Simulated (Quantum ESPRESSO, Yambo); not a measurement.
# AlP (F-43m): G0W0 with Yambo, start to end, part 3 of 3

Wanted: ground state, empty states, screening and self-energy for AlP (F-43m).

Quantum ESPRESSO 7.5 and Yambo 5.3.0; PBE and many-body steps on it, plane waves. Known limits of the many-body steps: not at the basis limit.

So far. Step 3 (Bands along the symmetry lines): The gap is 1.587 eV, as in the run before at this level. Step 4 (Empty states on the mesh, 8×8×8 mesh, 174 bands): On this mesh the gap is 1.588 eV.

## Step 6: Screening and self-energy, 8×8×8 mesh, 174 bands, screening to 210.9 eV

G0W0 replaces the xc potential by the self-energy, built once from these orbitals. Only a window of levels is corrected, while the sums run over the empty bands that the input names.

This step: G0W0 on PBE, plane waves, norm-conserving pseudopotentials.

gw1.in

```
HF_and_locXC
gw0
dyson
ppa
em1d
rim_cut
RandQpts= 1000000
RandGvec= 1 RL
EXXRLvcs= 36 Ry
VXCRLvcs= 144 Ry
Chimod= "HARTREE"
% BndsRnXp
 1 | 174 |
%
NGsBlkXp= 15.5 Ry
% LongDrXp
 1 | 1 | 1 |
%
% GbndRnge
 1 | 174 |
%
DysSolver= "n"
ExtendOut
PPAPntXp= 27.21138 eV
% QPkrange
 1 | 1 | 3 | 6 |
 21 | 21 | 3 | 6 |
%
```

Started as:

```
$ OMP_NUM_THREADS=1 mpirun -n 4 yambo -F gw1.in -J gw1 -C gw1 > gw1.log
```

Log:

```text
 Yambo, version 5.3.0

 [02] CORE Variables Setup
 =========================

  [... cell, symmetries and grids as in the set-up ...]

  [02.05] Energies & Occupations
  ==============================

  [X] === General ===
  [X] Electronic Temperature                        :  0.000000  0.000000 [eV K]
  [X] Bosonic    Temperature                        :  0.000000  0.000000 [eV K]
  [X] Finite Temperature mode                       : no
  [X] El. density                                   :  0.19520E+24 [cm-3]
  [X] Fermi Level                                   :  4.968675 [eV]

  [X] === Gaps and Widths ===
  [X] Conduction Band Min                           :  1.587504 [eV]
  [X] Valence Band Max                              :  0.000000 [eV]
  [X] Filled Bands                                  :   4
  [X] Empty Bands                                   :    5  174
  [X] Direct Gap                                    :  3.223039 [eV]
  [X] Direct Gap localized at k                     :  1
  [X] Indirect Gap                                  :  1.587504 [eV]
  [X] Indirect Gap between kpts                     :   1  21
  [X] Last valence band width                       :  2.793078 [eV]
  [X] 1st conduction band width                     :  2.732310 [eV]

 [03] Transferred momenta grid and indexing
 ==========================================

 IBZ Q-points                                      :  29
 BZ  Q-points                                      :   512

 K/Q-points units:
 rlu = crystal or reduced units; cc = cartesian coordinates; iku = interal k-units

 Q [ 1]         [rlu]:  0.000000  0.000000  0.000000
 Q [ 2]         [rlu]: -0.90702E-17 -0.90702E-17  0.12500
 Q [ 3]         [rlu]: -0.18140E-16 -0.18140E-16  0.25000
 Q [ 4]         [rlu]: -0.84206E-17 -0.84206E-17  0.37500
 Q [ 5]         [rlu]:  0.36281E-16  0.36281E-16 -0.50000
 Q [ 6]         [rlu]:  0.10371E-16  0.12500      0.12500
 Q [ 7]         [rlu]:  0.11317E-16  0.12500      0.25000
 Q [ 8]         [rlu]:  0.47031E-17  0.12500      0.37500
 Q [ 9]         [rlu]: -0.13333E-16  0.12500      0.50000
 Q [10]         [rlu]: -0.94062E-17  0.12500     -0.37500
     [... 17 further rows ...]
 Q [28]         [rlu]:  0.125000 -0.500000 -0.375000
 Q [29]         [rlu]:  0.250000 -0.500000 -0.250000

 [04] Coloumb potential Random Integration (RIM)
 ===============================================

  [04.01] RIM initialization
  ==========================

  * Diagonal components only detected *

  8 x (sBL volume)        :  0.014014 [a.u.]
  sBZ random points       :  1000000
  Points outside the sBZ  :   7996195
  RL volume               :  0.896880 [a.u.]
  Integrated volume       :  0.897307 [a.u.]

  [04.02] RIM integrals
  =====================

  Gamma point sphere radius             :  0.043732 [a.u.]
  Points outside the sphere             :   799659
  [Int_sBZ(q=0) 1/q^2]*(Vol_sBZ)^(-1/3) =:  7.764404
                                 should be <:  7.795600

  Summary of Coulomb integrals for non-metallic bands |Q|[au] RIM/Bare

  Q [1] 0.100000E-4 0.995998 * Q [2] 0.131531 1.065683
  Q [6] 0.151879 1.065194 * Q [12] 0.214790 1.026119
  Q [7] 0.251863 1.019967 * Q [3] 0.263062 1.017314
  Q [13] 0.303758 1.014132 * Q [11] 0.331013 1.010838
  Q [22] 0.339612 1.011005 * Q [8] 0.372026 1.009135
  Q [14] 0.394594 1.008371 * Q [4] 0.394594 1.008039
  Q [17] 0.429579 1.006648 * Q [23] 0.449265 1.006452
  Q [10] 0.455637 1.005844 * Q [18] 0.455637 1.006422
  Q [25] 0.480284 1.005780 * Q [9] 0.497969 1.005317
  Q [15] 0.503726 1.005279 * Q [5] 0.526125 1.004425
  Q [16] 0.542317 1.004290 * Q [19] 0.542317 1.004667
  Q [27] 0.547608 1.004266 * Q [24] 0.568280 1.003931
  Q [26] 0.583303 1.004074 * Q [21] 0.607517 1.003436
  Q [28] 0.626214 1.003270 * Q [20] 0.644369 1.003190
  Q [29] 0.679224 1.002849

 [05] Dipoles
 ============

  [05.01] Setup: observables and procedures
  =========================================

 [06] Dynamic Dielectric Matrix (PPA)
 ====================================

 [WR./gw1//ndb.pp]---------------------------------------------------------------
  Brillouin Zone Q/K grids (IBZ/BZ)                :    29   512    29   512
  RL vectors                                       :  1411 [WF]
  Coulomb cutoff potential                         : none
  Electronic Temperature                           :  0.000000 [K]
  Bosonic    Temperature                           :  0.000000 [K]
  PPA    diel. fun.  energies                      : Perdew, Burke & Ernzerhof(X)+Perdew, Burke & Ernzerhof(C)
  wavefunctions                                    : Perdew, Burke & Ernzerhof(X)+Perdew, Burke & Ernzerhof(C)
  Global Gauge                                     : length
  X matrix size                                    :   331
  X band range                                     :    1  174
  X e/h energy range                               : -1.000000 -1.000000 [eV]
  X Time ordering                                  : R
  X Hxc Kernel                                     : HARTREE
  X Drude frequency                                :  0.000000  0.000000
  X poles                                          :  100.0000 [o/o]
  RL vectors in the sum                            :  1411
  [r,Vnl] included                                 : yes
  Field direction                                  :  0.577350E-5  0.577350E-5  0.577350E-5
  BZ energy Double Grid                            : no
  BZ energy DbGd points                            : 0
  BZ Q point size factor                           : -1.000000
  X Optical Averaged directions                    : none

 [07] Local Exchange-Correlation + Non-Local Fock
 ================================================

 [VXC] Plane waves :   7991
 [EXS] Plane waves :  1037

 QP @ state[ 1 ] K range:  1  1
 QP @ state[ 1 ] b range:   3   6
 QP @ state[ 2 ] K range:  21  21
 QP @ state[ 2 ] b range:   3   6

 [xc] Functional : Perdew, Burke & Ernzerhof(X)+Perdew, Burke & Ernzerhof(C)
 [xc] LIBXC used to calculate xc functional
  PP Number of Atomic Species                      :  2
  NLCC RL compoments                               :   7991
  PP Number of Atomic Species                      :  2
  NLCC RL compoments                               :   7991

 [xc] E_xc :  -2.497638 [Ha]
      E_xc :  -4.995275 [Ry]

  Local XC kind (lXC) : Perdew, Burke & Ernzerhof(X)+Perdew, Burke & Ernzerhof(C)
  Non-Local XC kind (nlXC) : Hartree-Fock

  Corrections @ K [1] :  [eV]
 <3|nlXC|3> = -13.94786  0.92589E-17 <3|lXC|3> = -11.87263 -0.35403E-16
 <4|nlXC|4> = -13.94786 -0.10300E-16 <4|lXC|4> = -11.87263  0.000000
 <5|nlXC|5> = -5.775480 -0.20453E-17 <5|lXC|5> = -10.06221  0.000000
 <6|nlXC|6> = -5.019546 -0.12118E-17 <6|lXC|6> = -9.523929  0.000000

  Corrections @ K [21] :  [eV]
 <3|nlXC|3> = -13.93819 -0.24613E-17 <3|lXC|3> = -10.94211  0.000000
 <4|nlXC|4> = -13.93819  0.23733E-17 <4|lXC|4> = -10.94211  0.000000
 <5|nlXC|5> = -4.671046  0.69062E-18 <5|lXC|5> = -8.275604  0.17702E-16
 <6|nlXC|6> = -5.119829 -0.35302E-19 <6|lXC|6> = -8.991993  0.000000

 [08] Dyson equation: Newton solver
 ==================================

  [08.01] G0W0 (W PPA)
  ====================

  [  GW  ] Bands range     :    1  174
  [GW/PPA] G damping       :  0.100000 [eV]

  QP @ state[ 1 ] K range:  1  1
  QP @ state[ 1 ] b range:   3   6
  QP @ state[ 2 ] K range:  21  21
  QP @ state[ 2 ] b range:   3   6

   Sc/G bands                                       :    1  174
   Sc/G damping                                     :  0.100000 ev
   Sc bands terminator                              : no
   Sx RL components                                 :  1037

   QP @ state[ 1 ] K range                          :  1  1
   QP @ state[ 1 ] b range                          :   3   6
   QP @ state[ 2 ] K range                          :  21  21
   QP @ state[ 2 ] b range                          :   3   6
   GF energies kind                                 : Perdew, Burke & Ernzerhof(X)+Perdew, Burke & Ernzerhof(C)
   GF WF`s kind                                     : Perdew, Burke & Ernzerhof(X)+Perdew, Burke & Ernzerhof(C)
   Xs energies kind                                 : Perdew, Burke & Ernzerhof(X)+Perdew, Burke & Ernzerhof(C)
   Xs WF`s kind                                     : Perdew, Burke & Ernzerhof(X)+Perdew, Burke & Ernzerhof(C)

 [11] Game Over & Game summary
```

Hardware: 4 MPI ranks of Intel Xeon Platinum 8559C (Emerald Rapids), shared host.

Numbers from this step:

* G0W0 gap on the points computed: 2.434 eV
* starting gap on the mesh: 1.588 eV
* k of the valence top: 0, 0, 0
* k of the conduction bottom: 0, -0.5, -0.5
* least direct G0W0 gap on the computed points: 4.143 eV
* Z at the valence top: 0.7714
* Z at the conduction bottom: 0.7992

The gap on the mesh goes from 1.59 eV to 2.43 eV, a correction of +0.85 eV.

Limits: finite bands, cutoff and mesh. v1 is the top filled band, c1 the lowest empty one. Levels before and after the correction, in eV, zero at the valence-band top of each column:

```
           conduction bottom  valence top
Kohn-Sham               1.59         0.00
     G0W0               2.43         0.00
```

```
                         level  energy (eV)
Kohn-Sham              Γ v2-v1        0.000
Kohn-Sham                 Γ c1        3.223
Kohn-Sham                 Γ c2        4.548
Kohn-Sham  (0 -0.5 -0.5) v2-v1       -2.091
Kohn-Sham     (0 -0.5 -0.5) c1        1.587
Kohn-Sham     (0 -0.5 -0.5) c2        2.472
     G0W0              Γ v2-v1        0.000
     G0W0                 Γ c1        4.143
     G0W0                 Γ c2        5.562
     G0W0  (0 -0.5 -0.5) v2-v1       -2.188
     G0W0     (0 -0.5 -0.5) c1        2.434
     G0W0     (0 -0.5 -0.5) c2        3.436
```

## Step 7: Where the time went

Times are wall times on the hardware named with each run, good to a factor of about two.

```
                          step    time  memory (GiB)
                  ground state   1.6 s          0.05
bands along the symmetry lines     2 s          0.05
      empty states on the mesh    14 s          0.28
```

## Step 8: Outcome

```
PBE gap              : 1.59 eV, indirect
G0W0 gap on the mesh : 2.43 eV
GW settings          : 8×8×8 mesh, 174 bands, screening to 210.9 eV, Godby-Needs plasmon pole
known limits         : not at the basis limit
```

In words: G0W0 moves the gap on the mesh from 1.59 eV to 2.43 eV (+0.85 eV), with Z of 0.77 and 0.80 at the edges. Only 2 of the mesh's irreducible points were corrected, so a valley elsewhere could overtake. The dearest step here is «screening and self-energy». Bands and cutoff are finite, so the gap is not at the basis limit. The miss can reach some tenths of an eV and take either sign; the mesh is an error of its own. In the G0W0 run levels were corrected at 2 k points alone, so a gap called «on the mesh» is the least over those, and an edge elsewhere would be missed.

[Paths, hosts, dates, memory and timing lines, banners, echoed tables and standing remarks are left out of the program output.]

[Logs are printed without paths, hosts, clocks, repeated set-up lines and the standing remarks that a program may print on its own settings, such as how far it seeks lower states.]

[Runs of the session that timed out or met a known fault of the program may be left out.]

[Hosts, paths, dates, database ids (printed as entryN), source tags and the programs' standing remarks are cut or masked in the printed files.]
